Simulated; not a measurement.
# Ionisation potential and electron affinity of Bi2Te2Se (layers cut from the bulk crystal), part 2 of 2

How far do hybrids and GW move each band edge of Bi2Te2Se (layers cut from the bulk crystal) on an absolute scale?

Density functionals and G0W0, plane waves, PAW, Coulomb interaction cut off across the vacuum. Known limits of the many-body steps: not at the basis limit; coarse mesh for a sheet; no spin-orbit coupling.

So far. Step 4 (PBE0, 3×3×1 mesh): The gap stands +1.03 eV against PBE. Step 5 (G0W0@PBE, 155 bands, 6×6×1 mesh): The gap on the mesh goes from 1.11 eV to 1.45 eV, a correction of +0.34 eV. Between the two edge states, bare exchange in place of the xc potential would open the gap by 4.40 eV, and correlation takes back 4.05 eV. The start differs from the 0.93 eV found before because this mesh misses an edge.

### 6. G0W0@PBE, 368 bands, 6×6×1 mesh

Level of this step: G0W0 on PBE, plane waves, PAW; PAW set soft_1.

Bands and screening cutoff are moved together, since each hides the error of the other.

input.yaml

```yaml
crystal:
  lattice:
    - [4.2708681807, 0.0, 0.0]
    - [-2.1354340904, 3.6986803407, 0.0]
    - [0.0, 0.0, 37.7]
  atoms:
    - { symbol: Te, position: [0.2195947973, 0.4391895927, 0.4036221036] }
    - { symbol: Bi, position: [0.5529281307, 0.1058562593, 0.4509186081] }
    - { symbol: Se, position: [0.886261464, 0.772522926, 0.5] }
    - { symbol: Bi, position: [0.2195947973, 0.4391895927, 0.5490813919] }
    - { symbol: Te, position: [0.5529281307, 0.1058562593, 0.5963778964] }
  periodic: [true, true, false]
kpoints:
  mp_grid: { grid: [6, 6, 1] }
hamiltonian:
  xc: pbe
  pseudopotentials: { kind: paw, paw: { folder: soft_1 } }
scf:
  occupations: { method: fixed }
gw:
  n_empty_bands: 329
  ecut_chi: 39.0
  qp_bands: [v2, c2]
  qp_kpoints: band_edges
  screening: { model: contour_deformation }
```

Command:

```
> dft run input.yaml --threads 4 --pin off --max-ram 17510MiB --backend cpu --events-out ev --progress --plain --runs-dir out
```

Numbers of over 12 decimals in the logs are rounded to 6 here.

Log:

```text
[...]
Crystal: 5 atoms, lattice volume = 595.531 Å³
Basis set: ecut = 420 eV, 11639 PW (Γ)
Bands: 47, of which v1, the nominal top of the filled ones, is band 39 counted from 1 (38 counted from 0)
Symmetry: 12 space group operations
[...]
k-points: 7 of 36
[...]
1    41     -3.2191   -10.3989    -2.7009   -13.6101  0.7313    -2.6990    -2.7088  root
[...]
6    38     -5.8539   -15.5758     1.5764   -13.9827  0.7142    -5.8707    -5.8707  root
     6    39     -5.8539   -15.5758     1.5764   -13.9827  0.7142    -5.8707    -5.8707  root
     6    40     -3.5077    -9.1974    -2.7978   -12.4044  0.7359    -3.0926    -3.0985  root
     6    41     -2.4498    -9.8229    -3.1438   -13.4941  0.7193    -1.9092    -1.9224  root
[key lines of the parts left out:]
SCF converged after 9 iterations
Free energy (F): -44229.139119 eV
Fermi energy:    -5.555209 eV
```

Elapsed: 93 s, on 4 threads of Intel Xeon 6975P-C (Granite Rapids), shared host; peak memory 3.2 GiB; 5.9 min of CPU time.

This step gave:

* bands summed: 368
* plane waves in the screening matrix: 327
* G0W0 gap on the mesh: 1.490 eV
* k of the valence top: 0, 0.1667, 0
* k of the conduction bottom: 0, 0, 0
* starting gap on the mesh: 1.111 eV
* least direct G0W0 gap on the computed points: 1.686 eV

Against the run with 6×6×1 mesh, 116 empty bands, screening to 19.5 eV, PAW set soft_1 files, the gap moves by +0.04 eV.

### 7. G0W0@PBE, 747 bands, 6×6×1 mesh

input.yaml, as its differences from that of step 6:

```diff
@@ -19,5 +19,6 @@
   occupations: { method: fixed }
+  convergence: { dr2_threshold: 1.0e-10 }
 gw:
-  n_empty_bands: 329
-  ecut_chi: 39.0
+  n_empty_bands: 708
+  ecut_chi: 65.0
   qp_bands: [v2, c2]
```

Log:

```text
[...]
Crystal: 5 atoms, lattice volume = 595.531 Å³
Basis set: ecut = 420 eV, 11639 PW (Γ)
Bands: 47, of which v1, the nominal top of the filled ones, is band 39 counted from 1 (38 counted from 0)
Symmetry: 12 space group operations
[...]
k-points: 7 of 36
[...]
1    41     -3.2190   -10.3989    -2.9327   -13.6101  0.7276    -2.9380    -2.9406  root
[...]
6    38     -5.8539   -15.5758     1.3379   -13.9827  0.7101    -6.1114    -6.1090  root
     6    39     -5.8539   -15.5758     1.3379   -13.9827  0.7101    -6.1114    -6.1090  root
     6    40     -3.5076    -9.1974    -2.9800   -12.4044  0.7332    -3.2789    -3.2806  root
     6    41     -2.4497    -9.8229    -3.3678   -13.4941  0.7154    -2.1426    -2.1463  root
[key lines of the parts left out:]
SCF converged after 11 iterations
Free energy (F): -44229.139119 eV
Fermi energy:    -5.555144 eV
```

The job ended after 5.5 min (4 threads; peak memory 6.8 GiB).

This step gave:

```yaml
bands_summed: 747
plane_waves_in_the_screening_matrix: 703
g0w0_gap_on_the_mesh: 1.562 eV
k_of_the_valence_top: 0, 0.1667, 0
k_of_the_conduction_bottom: 0, 0, 0
starting_gap_on_the_mesh: 1.111 eV
least_direct_g0w0_gap_on_the_computed_points: 1.769 eV
```

Against the run with 6×6×1 mesh, 329 empty bands, screening to 39 eV, PAW set soft_1 files, the gap moves by +0.07 eV.

### 8. G0W0@PBE, 1340 bands, 6×6×1 mesh

input.yaml, as its differences from that of step 7:

```diff
@@ -19,6 +19,5 @@
   occupations: { method: fixed }
-  convergence: { dr2_threshold: 1.0e-10 }
 gw:
-  n_empty_bands: 708
-  ecut_chi: 65.0
+  n_empty_bands: 1301
+  ecut_chi: 97.5
   qp_bands: [v2, c2]
```

Log:

```text
[...]
Crystal: 5 atoms, lattice volume = 595.531 Å³
Basis set: ecut = 420 eV, 11639 PW (Γ)
Bands: 47, of which v1, the nominal top of the filled ones, is band 39 counted from 1 (38 counted from 0)
Symmetry: 12 space group operations
[...]
k-points: 7 of 36
[...]
1    41     -3.2191   -10.3989    -3.0936   -13.6101  0.7264    -3.1012    -3.1015  root
[...]
6    38     -5.8539   -15.5758     1.1741   -13.9827  0.7084    -6.2798    -6.2729  root
     6    39     -5.8539   -15.5758     1.1741   -13.9827  0.7084    -6.2798    -6.2729  root
     6    40     -3.5077    -9.1974    -3.1176   -12.4044  0.7322    -3.4180    -3.4182  root
     6    41     -2.4498    -9.8229    -3.5281   -13.4941  0.7139    -2.3060    -2.3067  root
[key lines of the parts left out:]
SCF converged after 9 iterations
Free energy (F): -44229.139119 eV
Fermi energy:    -5.555209 eV
```

Run time: 22 min. Hardware: 4 threads; peak memory 12 GiB.

Numbers from this step:

```
bands summed                                 : 1340
plane waves in the screening matrix          : 1291
G0W0 gap on the mesh                         : 1.594 eV
k of the valence top                         : 0, 0.1667, 0
k of the conduction bottom                   : 0, 0, 0
starting gap on the mesh                     : 1.111 eV
least direct G0W0 gap on the computed points : 1.796 eV
```

Against the run with 6×6×1 mesh, 708 empty bands, screening to 65 eV, PAW set soft_1 files, the gap moves by +0.03 eV.

### 9. Edges on one scale

Energies in eV below the vacuum level of the top face. Times are wall times on 4 threads of Intel Xeon 6975P-C (Granite Rapids), shared host, good to a factor of about two.

| level | mesh | ionisation potential | electron affinity | difference | time |
| --- | --- | --- | --- | --- | --- |
| PBE | 6×6×1 | 5.38 | 4.44 | 0.93 | 5.7 s |
| HSE06 | 3×3×1 | 5.76 | 4.33 | 1.42 | 80 s |
| PBE0 | 3×3×1 | 5.99 | 4.03 | 1.96 | 77 s |
| G0W0@PBE, 155 bands | 6×6×1 | 5.24 | 3.79 | 1.45 | 42 s |
| G0W0@PBE, 368 bands | 6×6×1 | 5.53 | 4.04 | 1.49 | 93 s |
| G0W0@PBE, 747 bands | 6×6×1 | 5.78 | 4.22 | 1.56 | 5.5 min |
| G0W0@PBE, 1340 bands | 6×6×1 | 5.95 | 4.36 | 1.59 | 22 min |

### 10. Summary of results

- PBE: IP 5.38 eV, EA 4.44 eV
- HSE06: IP 5.76 eV, EA 4.33 eV
- PBE0: IP 5.99 eV, EA 4.03 eV
- G0W0@PBE, 1340 bands (short of the band limit): IP 5.95 eV, EA 4.36 eV
- estimated G0W0 limit: IP 6.17 eV, EA 4.54 eV
- known limits: not at the basis limit; coarse mesh for a sheet; no spin-orbit coupling

In words: From 155 to 1340 bands the ionisation potential grows by +0.71 eV while the gap changes by +0.14 eV. A line in one over the bands estimates limits of 6.17 eV and 4.54 eV; the pair below gives 6.02 eV for the first, so the estimate is still climbing and is likely low. The 6×6×1 mesh misses a band edge: over a band path and the mesh of a run apart the PBE gap is 0.93 eV, so the G0W0 gap over the zone may lie about 0.18 eV below its value on the mesh. Absolute G0W0 levels, the valence edge above all, usually converge more slowly with bands than the gap, and all values hold for this one mesh. Where an edge is built on 6p states of lead, bismuth or thallium, scalar-relativistic gaps usually stand too wide, by a few tenths to over one eV. The mesh in the plane is coarse for a sheet; gap and any exciton binding can still move on denser ones. The many-body steps are scalar-relativistic: spin-orbit coupling is not in them.

[Paths, hosts, dates, memory and timing lines, banners, echoed tables and standing remarks are left out of the program output.]

[Logs are printed without paths, hosts, clocks, repeated set-up lines and the standing remarks that a program may print on its own settings, such as how far it seeks lower states.]

[Runs of the session that timed out or met a known fault of the program may be left out.]

[Cells called generated may have been cut or substituted from an entry of the Crystallography Open Database or the Materials Project.]

[Hosts, paths, dates, database ids (printed as entryN), source tags and the programs' standing remarks are cut or masked in the printed files.]
